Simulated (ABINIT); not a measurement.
# BN (P6_3/mmc): G0W0 with ABINIT, start to end, part 3 of 3

How does a plane-wave GW calculation on BN (P6_3/mmc) run from the first input to the gap?

ABINIT 10.8.3; PBE and many-body steps on it, plane waves. Known limits of the many-body steps: not at the basis limit; coarse k mesh.

So far. Step 4 (Empty states on the mesh, 6×6×2 mesh, 110 bands): On this mesh the gap is 4.314 eV. Step 5 (Screening, 6×6×2 mesh, 102 bands, screening to 163.3 eV): Local fields lower ε∞ by 7 %. On a Γ-centred mesh this coarse the value itself is usually too large, while a short band sum pulls it down.

**6. Self-energy, 6×6×2 mesh, 102 bands, screening to 163.3 eV**

The self-energy is evaluated for the states that the input lists, and the levels follow from it, in one-shot runs by the linearised quasiparticle equation.

This step: G0W0 on PBE, plane waves, norm-conserving pseudopotentials.

The input, run.abi:

```
acell 3*1.0 Angstrom
rprim 
  2.503989999987 0.000000000003 0.000000000000
  -1.251994999996 2.168518950810 0.000000000000
  0.000000000000 0.000000000000 6.661200000000
ntypat 2
znucl 5 7
natom 4
typat 1 1 2 2
xred 
  0.333333333333 0.666666666667 0.250000000000
  0.666666666667 0.333333333333 0.750000000000
  0.333333333333 0.666666666667 0.750000000000
  0.666666666667 0.333333333333 0.250000000000
pp_dirpath "pseudos"
pseudos "B.upf, N.upf"
ecut 36
ngkpt 6 6 2
nshiftk 1
shiftk 0 0 0
kptopt 1
chksymbreak 0
istwfk *1
occopt 1
irdwfk 1
optdriver 4
nband 102
gwcalctyp 0
ecutsigx 36
symsigma 1
nkptgw 3
kptgw 
  0.3333333333 0.3333333333 0.5000000000
  0.5000000000 0.0000000000 0.0000000000
  0.0000000000 0.0000000000 0.0000000000
bdgw 
  7 10
  7 10
  7 10
ecuteps 6
irdscr 1
ppmodel 1
indata_prefix "in"
outdata_prefix "out"
tmpdata_prefix "tmp"
```

On the command line:

```console
$ OMP_NUM_THREADS=1 mpirun -n 8 abinit run.abi > log
```

Numbers of over 12 decimals in the logs are rounded to 6 here.

The log of the run:

```text
.Version 10.8.3 of ABINIT. v10.8.2 released Aug 2026.

 Symmetries : space group P6_3/m m c (#194); Bravais hP (primitive hexag.)
[... echo of the input left out ...]
== DATASET  1 ==================================================================
-   mpi_nproc: 8, omp_nthreads: 1 (-1 if OMP is not activated)

--- !DatasetInfo
iteration_state: {dtset: 1, }
dimensions: {natom: 4, nkpt: 14, mband: 102, nsppol: 1, nspinor: 1, nspden: 1, mpw: 2542, }
cutoff_energies: {ecut:  36.0, pawecutdg:  -1.0, }
electrons: {nelect:   1.60000000E+01, charge:   0.00000000E+00, occopt:   1.00000000E+00, tsmear:   1.00000000E-02, }

 SIGMA: Calculation of the GW corrections

 Based on a program developped by R.W. Godby, V. Olevano, G. Onida, and L. Reining.
 Incorporated in ABINIT by V. Olevano, G.-M. Rignanese, and M. Torrent.
.Using double precision arithmetic ; gwpc =  8

[... cell and pseudopotentials left out ...]
--------------------------------------------------------------------------------

 ==== K-mesh for the wavefunctions ====
 Number of points in the irreducible wedge :    14
[... list of points left out ...]
 Together with 24 symmetry operations and time-reversal symmetry
 yields    72 points in the full Brillouin Zone.

 ==== Q-mesh for screening function ====
 Number of points in the irreducible wedge :    14
[... list of points left out ...]
 Together with 24 symmetry operations and time-reversal symmetry
 yields    72 points in the full Brillouin Zone.

 vcoul_init : cutoff-mode = AUXILIARY_FUNCTION
 q-points for optical limit:   1
     1)      0.000010    0.000020    0.000030
 setmesh: FFT mesh size selected  =    24x   24x   72
          total number of points  =        41472

 Number of electrons calculated from density =   16.0000; Expected =   16.0000
 average of density, n =  0.065550
 r_s =    1.5386
 omega_plasma =   24.6969 [eV]

 === KS Band Gaps ===
  >>>> For spin  1
   Minimum direct gap =   4.6696 [eV], located at k-point      :   0.3333  0.3333  0.5000
   Fundamental gap    =   4.3142 [eV], Top of valence bands at :   0.3333  0.3333  0.5000
                                       Bottom of conduction at :   0.5000  0.0000  0.0000
 SIGMA fundamental parameters:
 PLASMON POLE MODEL  1
 number of plane-waves for SigmaX                 2481
 number of plane-waves for SigmaC and W            187
 number of plane-waves for wavefunctions          2481
 number of bands                                   102
 number of independent spin polarizations            1
 number of spinorial components                      1
 number of k-points in IBZ                          14
 number of q-points in IBZ                          14
 number of symmetry operations                      24
 number of k-points in BZ                           72
 number of q-points in BZ                           72
 number of frequencies for dSigma/dE                 9
 frequency step for dSigma/dE [eV]                0.25
 number of omega for Sigma on real axis              0
 max omega for Sigma on real axis  [eV]           0.00
 zcut for avoiding poles [eV]                     0.10

 EPSILON^-1 parameters (SCR file):
 dimension of the eps^-1 matrix on file            187
 dimension of the eps^-1 matrix used               187
 number of plane-waves for wavefunctions          2481
 number of bands                                   102
 number of q-points in IBZ                          14
 number of frequencies                               2
 number of real frequencies                          1
 number of imag frequencies                          1

 matrix elements of self-energy operator (all in [eV])

 Perturbative Calculation

--- !SelfEnergy_ee
iteration_state: {dtset: 1, }
kpoint     : [   0.333,    0.333,    0.500, ]
spin       : 1
KS_gap     :    4.670
QP_gap     :    6.099
Delta_QP_KS:    1.429
data: !SigmaeeData |
     Band     E0 <VxcDFT>   SigX SigC(E0)      Z dSigC/dE  Sig(E)    E-E0       E
        7   2.782 -16.631 -20.009   2.593   0.801  -0.248 -17.259  -0.629   2.153
        8   2.782 -16.631 -20.009   2.593   0.801  -0.248 -17.259  -0.629   2.153
        9   7.451 -10.920  -5.614  -4.339   0.828  -0.208 -10.119   0.801   8.252
       10   7.451 -10.920  -5.614  -4.339   0.828  -0.208 -10.119   0.801   8.252

--- !SelfEnergy_ee
iteration_state: {dtset: 1, }
kpoint     : [   0.500,    0.000,    0.000, ]
spin       : 1
KS_gap     :    4.750
QP_gap     :    6.123
Delta_QP_KS:    1.372
data: !SigmaeeData |
     Band     E0 <VxcDFT>   SigX SigC(E0)      Z dSigC/dE  Sig(E)    E-E0       E
        7   1.355 -14.859 -18.688   2.703   0.802  -0.248 -15.761  -0.903   0.452
        8   2.345 -16.390 -19.991   2.729   0.800  -0.251 -17.087  -0.697   1.648
        9   7.096 -10.292  -5.351  -4.133   0.836  -0.197  -9.617   0.675   7.771
       10   8.440 -12.487  -6.973  -4.280   0.821  -0.218 -11.473   1.014   9.454

--- !SelfEnergy_ee
iteration_state: {dtset: 1, }
kpoint     : [   0.000,    0.000,    0.000, ]
spin       : 1
KS_gap     :    6.581
QP_gap     :    7.669
Delta_QP_KS:    1.088
data: !SigmaeeData |
     Band     E0 <VxcDFT>   SigX SigC(E0)      Z dSigC/dE  Sig(E)    E-E0       E
        7   1.476 -18.428 -22.813   3.340   0.808  -0.237 -19.273  -0.844   0.631
        8   1.476 -18.428 -22.813   3.340   0.808  -0.237 -19.273  -0.844   0.631
        9   8.056  -8.606  -4.434  -3.885   0.849  -0.178  -8.363   0.244   8.300
       10  13.045 -13.670  -7.110  -4.933   0.801  -0.249 -12.368   1.302  14.347

== END DATASET(S) ==============================================================
================================================================================

 -outvars: echo values of variables after computation  --------
           etotal      0.0000000000E+00
            nband         102
             nkpt          14
          spgroup         194
 [... the other variables as echoed above ...]

 Calculation completed.
```

Elapsed: 7.9 s, on 8 MPI ranks of Arm Neoverse V1, shared host; peak memory 1.1 GiB.

Numbers from this step:

| Quantity | Value |
| --- | --- |
| G0W0 gap on the points computed | 5.618 eV |
| starting gap on the mesh | 4.314 eV |
| k of the valence top | 0.3333, 0.3333, 0.5 |
| k of the conduction bottom | 0.5, 0, 0 |
| Z at the valence top | 0.801 |
| Z at the conduction bottom | 0.836 |
| least direct G0W0 gap on the computed points | 6.099 eV |

The gap on the mesh goes from 4.31 eV to 5.62 eV, a correction of +1.30 eV. The start differs from the 4.43 eV found before because the two sample other k points.

Limits: finite bands, cutoff and mesh; coarse k mesh. v1 is the top filled band, c1 the lowest empty one. Levels before and after the correction, in eV, zero at the valence-band top of each column:

|  | conduction bottom | valence top |
| --- | --- | --- |
| Kohn-Sham | 4.31 | 0.00 |
| G0W0 | 5.62 | 0.00 |

```csv
,level,energy (eV)
Kohn-Sham,(0.333 0.333 0.5) v2-v1,0.000
Kohn-Sham,(0.333 0.333 0.5) c1-c2,4.670
Kohn-Sham,(0.5 0 0) v2,-1.427
Kohn-Sham,(0.5 0 0) v1,-0.436
Kohn-Sham,(0.5 0 0) c1,4.314
Kohn-Sham,(0.5 0 0) c2,5.659
G0W0,(0.333 0.333 0.5) v2-v1,0.000
G0W0,(0.333 0.333 0.5) c1-c2,6.099
G0W0,(0.5 0 0) v2,-1.701
G0W0,(0.5 0 0) v1,-0.505
G0W0,(0.5 0 0) c1,5.618
G0W0,(0.5 0 0) c2,7.301
```

**7. Where the time went**

Times are wall times on 8 MPI ranks of Arm Neoverse V1, shared host, good to a factor of about two.

| step | time | share | memory (GiB) |
| --- | --- | --- | --- |
| ground state | 7.9 s | 11 % | 0.54 |
| bands along the symmetry lines | 11 s | 16 % | 0.5 |
| empty states on the mesh | 27 s | 39 % | 3.2 |
| screening | 15 s | 22 % | 1 |
| self-energy | 7.9 s | 11 % | 1.1 |

**8. Outcome**

```yaml
pbe_gap: 4.29 eV, indirect
g0w0_gap_on_the_mesh: 5.62 eV
g0w0_gap_over_the_zone_rigid_shift: 5.60 eV
gw_settings: 6×6×2 mesh, 102 bands, screening to 163.3 eV, Godby-Needs plasmon pole
known_limits: not at the basis limit; coarse k mesh
```

**Reading.** G0W0 moves the gap on the mesh from 4.31 eV to 5.62 eV (+1.30 eV), with Z of 0.80 and 0.84 at the edges. The mesh misses the band edges by 0.02 eV in all; a rigid shift gives 5.60 eV for the zone. Local fields lower the RPA ε∞ on this mesh from 4.55 to 4.23; a Γ-centred mesh this coarse tends to raise both, most where the direct gap is narrow, while a short band sum lowers them. Only 3 of the mesh's irreducible points were corrected, so a valley elsewhere could overtake. The dearest step here is «empty states on the mesh». Against experiment, by G0W0@PBE: the direct gap of 6.10 eV lies +0.12 eV from the measured 5.98 eV (exciton, quoted 2008). An exciton line or allowed optical edge lies below the quasiparticle gap by the binding energy; a forbidden edge can push the onset above it. The calculation has static nuclei and no excitons; a measured gap holds zero-point and thermal motion, which mostly lowers it. Bands and cutoff are finite, so the gap is not at the basis limit. The miss can reach some tenths of an eV and take either sign; the mesh is an error of its own. In the G0W0 run levels were corrected at 3 k points alone, so a gap called «on the mesh» is the least over those, and an edge elsewhere would be missed. The 6×6×2 mesh is coarse for this cell, which bears on the long-range parts of exchange and screening.

[Paths, hosts, dates, memory and timing lines, banners, echoed tables and standing remarks are left out of the program output.]

[Logs are printed without paths, hosts, clocks, repeated set-up lines and the standing remarks that a program may print on its own settings, such as how far it seeks lower states.]

[Runs of the session that timed out or met a known fault of the program may be left out.]

[Hosts, paths, dates, database ids (printed as entryN), source tags and the programs' standing remarks are cut or masked in the printed files.]

[G0W0 gaps are taken among the corrected bands and points alone; a level outside them can change the order at an edge.]

[Where the unnamed code stands beside ABINIT at settings called matched, ABINIT's density can come from a denser mesh and the files from another edition; pairs whose starting gaps differed by over 0.03 eV were left out, so agreement reads better than it is.]
